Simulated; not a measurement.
## Bands by layer and vacuum level of bilayer SnO

Aim: the bands that angle-resolved photoemission would see on bilayer SnO, and the vacuum level. Spin–orbit coupling is left out of the bands unless a step names it.

Calculated with an electronic-structure code; DFT, LDA, plane-wave PAW, default files, scalar-relativistic.

## (1) The structure

It takes space group P4/nmm (No. 129, tetragonal). The conventional cell has a = 3.799 Å, b = 3.799 Å, c = 4.841 Å, α = 90.00°, β = 90.00°, γ = 90.00°. Nearest to Sn lie 4 O at 2.22 Å. O has 4 Sn at 2.22 Å nearest. Farther neighbours and most contacts between anions are not listed.

## (2) The crystal that the slab is cut from

The crystal itself, as given and without relaxation, is the reference for what the surface changes.

File input.yaml:

```yaml
crystal:
  lattice:
    - [3.7986, 0.0, 0.0]
    - [0.0, 3.7986, 0.0]
    - [0.0, 0.0, 4.8408]
  atoms:
    - { symbol: Sn, position: [0.0, 0.5, 0.7631] }
    - { symbol: Sn, position: [0.5, 0.0, 0.2369] }
    - { symbol: O, position: [0.5, 0.5, 0.0] }
    - { symbol: O, position: [0.0, 0.0, 0.0] }
kpoints:
  mp_grid: { grid: [8, 8, 6] }
scf:
  occupations: { method: fermi_dirac, width: 0.02 }
  n_extra_bands: 12
hamiltonian:
  xc: lda
  pseudopotentials: { kind: paw }
output:
  forces: true
  stress: true
  efg: { contact_densities: true }
  dos:
    projected: true
    de: 0.05
    e_range: [-30, 12]
    nscf_kmesh: { grid: [10, 10, 8] }
```

Command:

```bash
dft run input.yaml --threads 4 --pin off --max-ram 12288MiB --backend cpu --events-out ev --progress --plain --runs-dir out
```

Numbers of over 12 decimals in the logs are rounded to 6 here.

The program printed:

```text
scf.n_extra_bands = 12 over 20 filled bands (N_el = 40.0): the run solves 32 bands
Sn: output.efg is read without spin–orbit coupling, which moves field gradients at and beside such atoms by some per cent and up to a factor of two; PAW files take it under magnetization.noncollinear and magnetization.spin_orbit
Engine: dft, aarch64-unknown-linux-gnu
Pseudopotentials: kind: paw
Pseudopotential: Sn, paw, valence charge 14, recommended cutoff 420 eV (normal), Sn.paw
Pseudopotential: O, paw, valence charge 6, recommended cutoff 420 eV (normal), O.paw
Functional definition: SPW92
  exchange = slater_x
  correlation = pw_c
Crystal: 4 atoms, lattice volume = 69.850 Å³
Basis set: ecut = 420 eV, 1361 PW (Γ)
Bands: 32, of which v1, the nominal top of the filled ones, is band 20 counted from 1 (19 counted from 0)
Symmetry: 16 space group operations
Space group: P4/nmm (ITA 129), of the structure as read, at distance tolerance 4.1e-5 Å
k-points: 60 of 384
Non-local potential: Sn, projectors of the file, l = 0: 2, l = 1: 2, l = 2: 2, l = 3: 2
Non-local potential: O, projectors of the file, l = 0: 2, l = 1: 2, l = 2: 1
PAW form: soft (Blöchl's): semilocal exchange-correlation on the pseudo side does not see the compensation charge
PAW frozen core: Sn, regenerated for the run's functional, and the local potential with it (the file was generated under x = pbe(κ = 0.804, μ = 0.219515), c = pbe(β = 0.066725))
PAW frozen core: O, regenerated for the run's functional, and the local potential with it (the file was generated under x = pbe(κ = 0.804, μ = 0.219515), c = pbe(β = 0.066725))
PAW one-centre angular grid: Sn, 590 points (default); XC on 64 Gauss nodes
PAW one-centre angular grid: O, 110 points (default); XC on 64 Gauss nodes
Initial density: superposition of atomic densities (neutral atoms: chi_scale 0, normalization atom), corrected by the library's trained network
Initial wavefunctions: pseudopotential atomic-orbital guess
Functional: x = slater, c = lda
SCF iter   1: F=—  HF=-12869.833358 eV  |F-HF|=—  |Δ(HF+E_count)|=         —  Δρ=1.46e-2  dr2=1.22e-1  ethr=1.77e-3  ⟨swp⟩=6.3  Hψ=9200  notcnv=0  defer=75
preconditioner: auto → Resta (q_TF=auto, 2.486 Å⁻¹)  ε∞=2.6  [insulator: Δε(μ)=0.060 eV  Ē_g=22.345 eV  σ=0.020 eV  W_gap=0.60  n_scr=18 (ndim 8)  ℏωp=28.1 eV  f_vac=0.019  D(μ)=0.25/eV (n_scr^D=0)  ε∞_Penn≈2.6]
SCF iter   2: F=—  HF=-12869.806503 eV  |F-HF|=—  |Δ(HF+E_count)|=   2.69e-2  Δρ=6.25e-3  dr2=2.29e-2  ethr=3.05e-4  ⟨swp⟩=2.1  Hψ=3282  notcnv=0  defer=286
SCF iter   3: F=—  HF=-12869.801209 eV  |F-HF|=—  |Δ(HF+E_count)|=   5.29e-3  Δρ=2.01e-3  dr2=2.00e-3  ethr=5.72e-5  ⟨swp⟩=2.1  Hψ=2404  notcnv=0  defer=287
SCF iter   4: F=—  HF=-12869.800537 eV  |F-HF|=—  |Δ(HF+E_count)|=   6.72e-4  Δρ=4.19e-4  dr2=1.03e-4  ethr=5.01e-6  ⟨swp⟩=3.0  Hψ=3122  notcnv=0  defer=287
SCF iter   5: F=—  HF=-12869.800516 eV  |F-HF|=—  |Δ(HF+E_count)|=   2.16e-5  Δρ=6.37e-5  dr2=3.28e-6  ethr=2.57e-7  ⟨swp⟩=2.0  Hψ=2099  notcnv=0  defer=287
SCF iter   6: F=—  HF=-12869.800513 eV  |F-HF|=—  |Δ(HF+E_count)|=   2.65e-6  Δρ=1.06e-5  dr2=9.79e-8  ethr=2.50e-10  ⟨swp⟩=9.4  Hψ=10608  notcnv=0
SCF iter   7: F=-12869.800513 eV  HF=-12869.800513 eV  |F-HF|=4.87e-9  |Δ(HF+E_count)|=   2.26e-8  Δρ=2.72e-6  dr2=5.54e-9  ethr=2.45e-10  ⟨swp⟩=2.1  Hψ=5789  notcnv=0
SCF 1 converged in 7 iterations: F = -12869.800513 eV  dr2 = 5.54e-9
  greatest PAW one-centre occupation: 0.995 electrons in one spin orbital (limit 2), on the Sn atom at site 1 (counted from 0), in its partial waves of l = 2
NSCF: frozen V_eff on 105 k-points
SCF converged after 7 iterations
Free energy (F): -12869.800513 eV
Harris-Foulkes:  -12869.800513 eV  (|F-HF|=4.87e-9)
Internal energy: -12869.800417 eV  (E = F + TS)
E sigma→0 (E₀):  -12869.800465 eV
Entropy (-TS):   -0.000096 eV (-0.024 meV/atom)
Fermi energy:    9.678430 eV
--- Per-component energies (eV) ---
  E_band       = -194.698863
  E_kinetic    = 724.316116
  E_local      = -2684.440319  (includes V_loc(G=0)·N_el)
  E_nonlocal   = 44.665293
  E_hartree    = 1444.096013
  E_xc         = -903.129148
  E_vxc        = -383.798363  (∫ρ·V_xc dr)
  E_paw        = -8284.051311  (= ΣΔE_a)
  E_vpaw       = -783.641344  (= ΣTr[D̂ρ^β])
  E_aug_tail   = 0.004922  (compensation charges beyond the density's cutoff)
  E_ewald      = -3212.305623
  E_core_change = 1.043639  (= ΣΔE_core)
  E_smearing   = -0.000096  (= −TS)
  E_closure    = -0.000000  (closes the sum)
  Σ components = -12869.800513   (vs F -12869.800513, Δ=0.00e0)
--- Forces (eV/Å), atoms counted from 1 ---
  atom   1  Sn     0.00000000     0.00000000     0.11110999
  atom   2  Sn     0.00000000     0.00000000    -0.11110999
  atom   3  O      0.00000000     0.00000000     0.00000000
  atom   4  O      0.00000000     0.00000000    -0.00000000
  max |Σ_I F_I| component: 1.67e-16 eV/Å
--- Stress (GPa, compression-positive) ---
       -2.339728       0.000000       0.000000
        0.000000      -2.339728       0.000000
        0.000000       0.000000      -2.101013
  P = ⅓ Tr σ = -2.2602 GPa (-22.602 kbar)
--- PAW observables at the nuclei: V_zz in 10²¹ V/m², potentials from the cell's mean, atoms counted from 1 ---
  atom   1  Sn V_zz =   -17.082674   η = 0.0000   by run symmetry: allowed
            electrostatic potential = -8172.824099 V   contact ρ = 1231499.093774 e/Å³
  atom   2  Sn V_zz =   -17.082674   η = 0.0000   by run symmetry: allowed
            electrostatic potential = -8172.824099 V   contact ρ = 1231499.093774 e/Å³
  atom   3  O  V_zz =    +0.092905   η = 0.0000   by run symmetry: allowed
            electrostatic potential = -625.204841 V   contact ρ = 2126.917610 e/Å³
  atom   4  O  V_zz =    +0.092905   η = 0.0000   by run symmetry: allowed
            electrostatic potential = -625.204841 V   contact ρ = 2126.917610 e/Å³
--- Band table (eV; the first three rows and the last of 60) ---
  k-point 0: bands = [... 16 lower, 6.1527, 6.4471, 6.4471, 9.5951, 11.7155, 13.8461, 14.3470, 14.3470, ... 8 higher]
  k-point 1: bands = [... 16 lower, 6.1356, 6.4434, 6.4434, 9.3626, 11.3755, 13.5751, 13.5751, 13.9513, ... 8 higher]
  k-point 2: bands = [... 16 lower, 6.1024, 6.4340, 6.4340, 8.4641, 11.1518, 12.8362, 12.8362, 13.5906, ... 8 higher]
  k-point 59: bands = [... 16 lower, 6.9283, 6.9283, 7.1262, 7.1262, 12.0175, 12.0175, 13.6196, 13.6196, ... 8 higher]
```

The job ended after 5.3 s (4 threads of Arm Neoverse V1, shared host; peak memory 0.39 GiB).

Numbers from this step:

```
free energy                                    : -12869.8005 eV
Fermi energy                                   : 9.678 eV
symmetry operations                            : 16
pressure                                       : -2.260 GPa
gap on the k-mesh                              : 0.1405 eV
zero of energy                                 : valence-band maximum
share of occupied states in no projected shell : 0.0032 of the occupied states in the window
```

The DOS has structure finer than the step of the table below, so its rows give means over 2 eV, whole bins alone (the curve runs from -23.3 to 11.7 eV). Peaks (eV: height): total -21.8: 18.9, -21.3: 93.1; O 2p -6.0: 2.21, -5.3: 2.45, -3.9: 1.92, -3.2: 2.36; Sn 5s -8.8: 1.18, -6.0: 0.272, -2.3: 0.670, 3.2: 0.471; Sn 5p 2.7: 1.56, 3.2: 1.37, 5.1: 1.74, 6.3: 2.70; O 2s -21.8: 2.19, -18.2: 2.31.

Table of DOS by E, zero at the valence-band maximum; means over each step; values in states/eV/cell:

| E (eV) | total | O 2p | Sn 5s | Sn 5p | O 2s | Sn 4d |
| --- | --- | --- | --- | --- | --- | --- |
| -22 | 10.0 | 0.0343 | 0.00920 | 0.0351 | 0.210 | 9.71 |
| -20 | 0.429 | 0.00236 | 0.0480 | 0.0677 | 0.268 | 0.0427 |
| -18 | 1.57 | 0.00689 | 0.0366 | 0.174 | 1.14 | 0.207 |
| -16 | 0 | 0 | 0 | 0 | 0 | 0 |
| -14 | 0 | 0 | 0 | 0 | 0 | 0 |
| -12 | 0 | 0 | 0 | 0 | 0 | 0 |
| -10 | 0.0887 | 0.0423 | 0.0393 | 0.00635 | 3.2e-4 | 3.2e-4 |
| -8 | 1.54 | 0.711 | 0.699 | 0.0691 | 0.0513 | 0.00457 |
| -6 | 2.19 | 1.45 | 0.191 | 0.465 | 0.0511 | 0.0127 |
| -4 | 2.10 | 1.68 | 0.0602 | 0.301 | 0.0300 | 0.0120 |
| -2 | 1.86 | 0.952 | 0.431 | 0.445 | 0.00995 | 0.00460 |
| 0 | 0.273 | 0.0914 | 0.0946 | 0.0704 | 0.00763 | 4.2e-4 |
| 2 | 1.59 | 0.250 | 0.175 | 0.958 | 0.110 | 0.00219 |
| 4 | 1.65 | 0.253 | 0.143 | 1.03 | 0.0482 | 0.00160 |
| 6 | 2.42 | 0.301 | 0.0458 | 1.72 | 0.0438 | 0.00105 |
| 8 | 1.47 | 0.0920 | 0.0125 | 0.412 | 0.00572 | 2.4e-4 |
| 10 | 0.990 | 0.0156 | 0.00156 | 0.0620 | 0.00233 | 0 |

Maxima picked by a test of local sharpness, so broad peaks and shoulders can be missing; peaks within 0.45 eV of a curve's cut are left out. Valence peaks, by row:

| photon energy (eV) | binding energy (eV) | height (% of the maximum within 13 eV) | main shell | its share (%) |
| --- | --- | --- | --- | --- |
| 21.2 | 8.412 | 37.14 | O 2p | 97.1 |
| 21.2 | 5.362 | 90.57 | O 2p | 93.48 |
| 21.2 | 3.812 | 88.54 | O 2p | 95.28 |
| 21.2 | 3.062 | 100 | O 2p | 95.64 |
| 150 | 21.36 | 122.1 | Sn 4d | 85.21 |
| 150 | 18.21 | 73.84 | O 2s | 83.86 |
| 150 | 8.362 | 46.99 | O 2p | 75.98 |
| 150 | 5.362 | 91.54 | O 2p | 91.63 |
| 150 | 3.812 | 88.72 | O 2p | 94.2 |
| 150 | 3.062 | 100 | O 2p | 94.75 |
| 1487 | 21.36 | 3405 | Sn 4d | 99.05 |
| 1487 | 8.412 | 95.18 | Sn 5s | 62.28 |
| 1487 | 5.912 | 80.37 | Sn 5p | 30.36 |
| 1487 | 3.812 | 58.84 | Sn 5p | 29.5 |
| 1487 | 2.212 | 100 | Sn 5s | 47.31 |
| 2984 | 21.36 | 1958 | Sn 4d | 98.86 |
| 2984 | 8.412 | 92.58 | Sn 5s | 76.92 |
| 2984 | 5.962 | 65.67 | Sn 5p | 37.94 |
| 2984 | 2.162 | 100 | Sn 5s | 57.33 |
| 5415 | 21.36 | 1003 | Sn 4d | 98.44 |
| 5415 | 8.412 | 94.39 | Sn 5s | 86.52 |
| 5415 | 5.962 | 56.66 | Sn 5s | 43.2 |
| 5415 | 2.162 | 100 | Sn 5s | 65.74 |

The spectra weight each projected shell by its atomic cross section (Dirac–Hartree–Slater) and angular factor, for unpolarised light with the analyser at 60° from the beam. Broadening, on top of any smearing of the DOS itself: a Gaussian of 0.15 eV and a Lorentzian of 0.1 eV plus 0.08 times the binding energy (full widths), Fermi edge at 300 K. Curves are cut 10 eV under the photon energy, above any shell that the free atom's threshold puts out of reach, or at the lower edge of the window: 11.2 eV at 21.2 eV, 23.3 eV at 150 eV, 23.3 eV at 1486.7 eV, 23.3 eV at 2984.3 eV and 23.3 eV at 5414.7 eV. Dipole terms alone, which is rough above 3 keV; no background, satellites or final-state effects.

Share of each shell in the spectrum's area (%), by photon energy:

| shell | 21.2 eV | 150 eV | 1486.7 eV | 2984.3 eV | 5414.7 eV |
| --- | --- | --- | --- | --- | --- |
| Sn 5s | 0.1 | 3.0 | 2.6 | 5.3 | 10.8 |
| Sn 5p | 6.3 | 1.1 | 1.5 | 2.7 | 4.3 |
| Sn 4d | 0.0 | 27.4 | 90.8 | 87.1 | 79.4 |
| O 2s | 0.0 | 24.0 | 4.3 | 4.6 | 5.3 |
| O 2p | 93.6 | 44.5 | 0.8 | 0.4 | 0.3 |

(Continued in part 2 of 4.)

[Logs are printed without paths, hosts, clocks, repeated set-up lines and the standing remarks that a program may print on its own settings, such as how far it seeks lower states.]

[Hosts, paths, dates, database ids (printed as entryN), source tags and the programs' standing remarks are cut or masked in the printed files.]

[Maps of the electrostatic potential energy from the program leave out the sawtooth potential of an applied field or a dipole correction, so their vacuum need not be flat; work functions include it.]
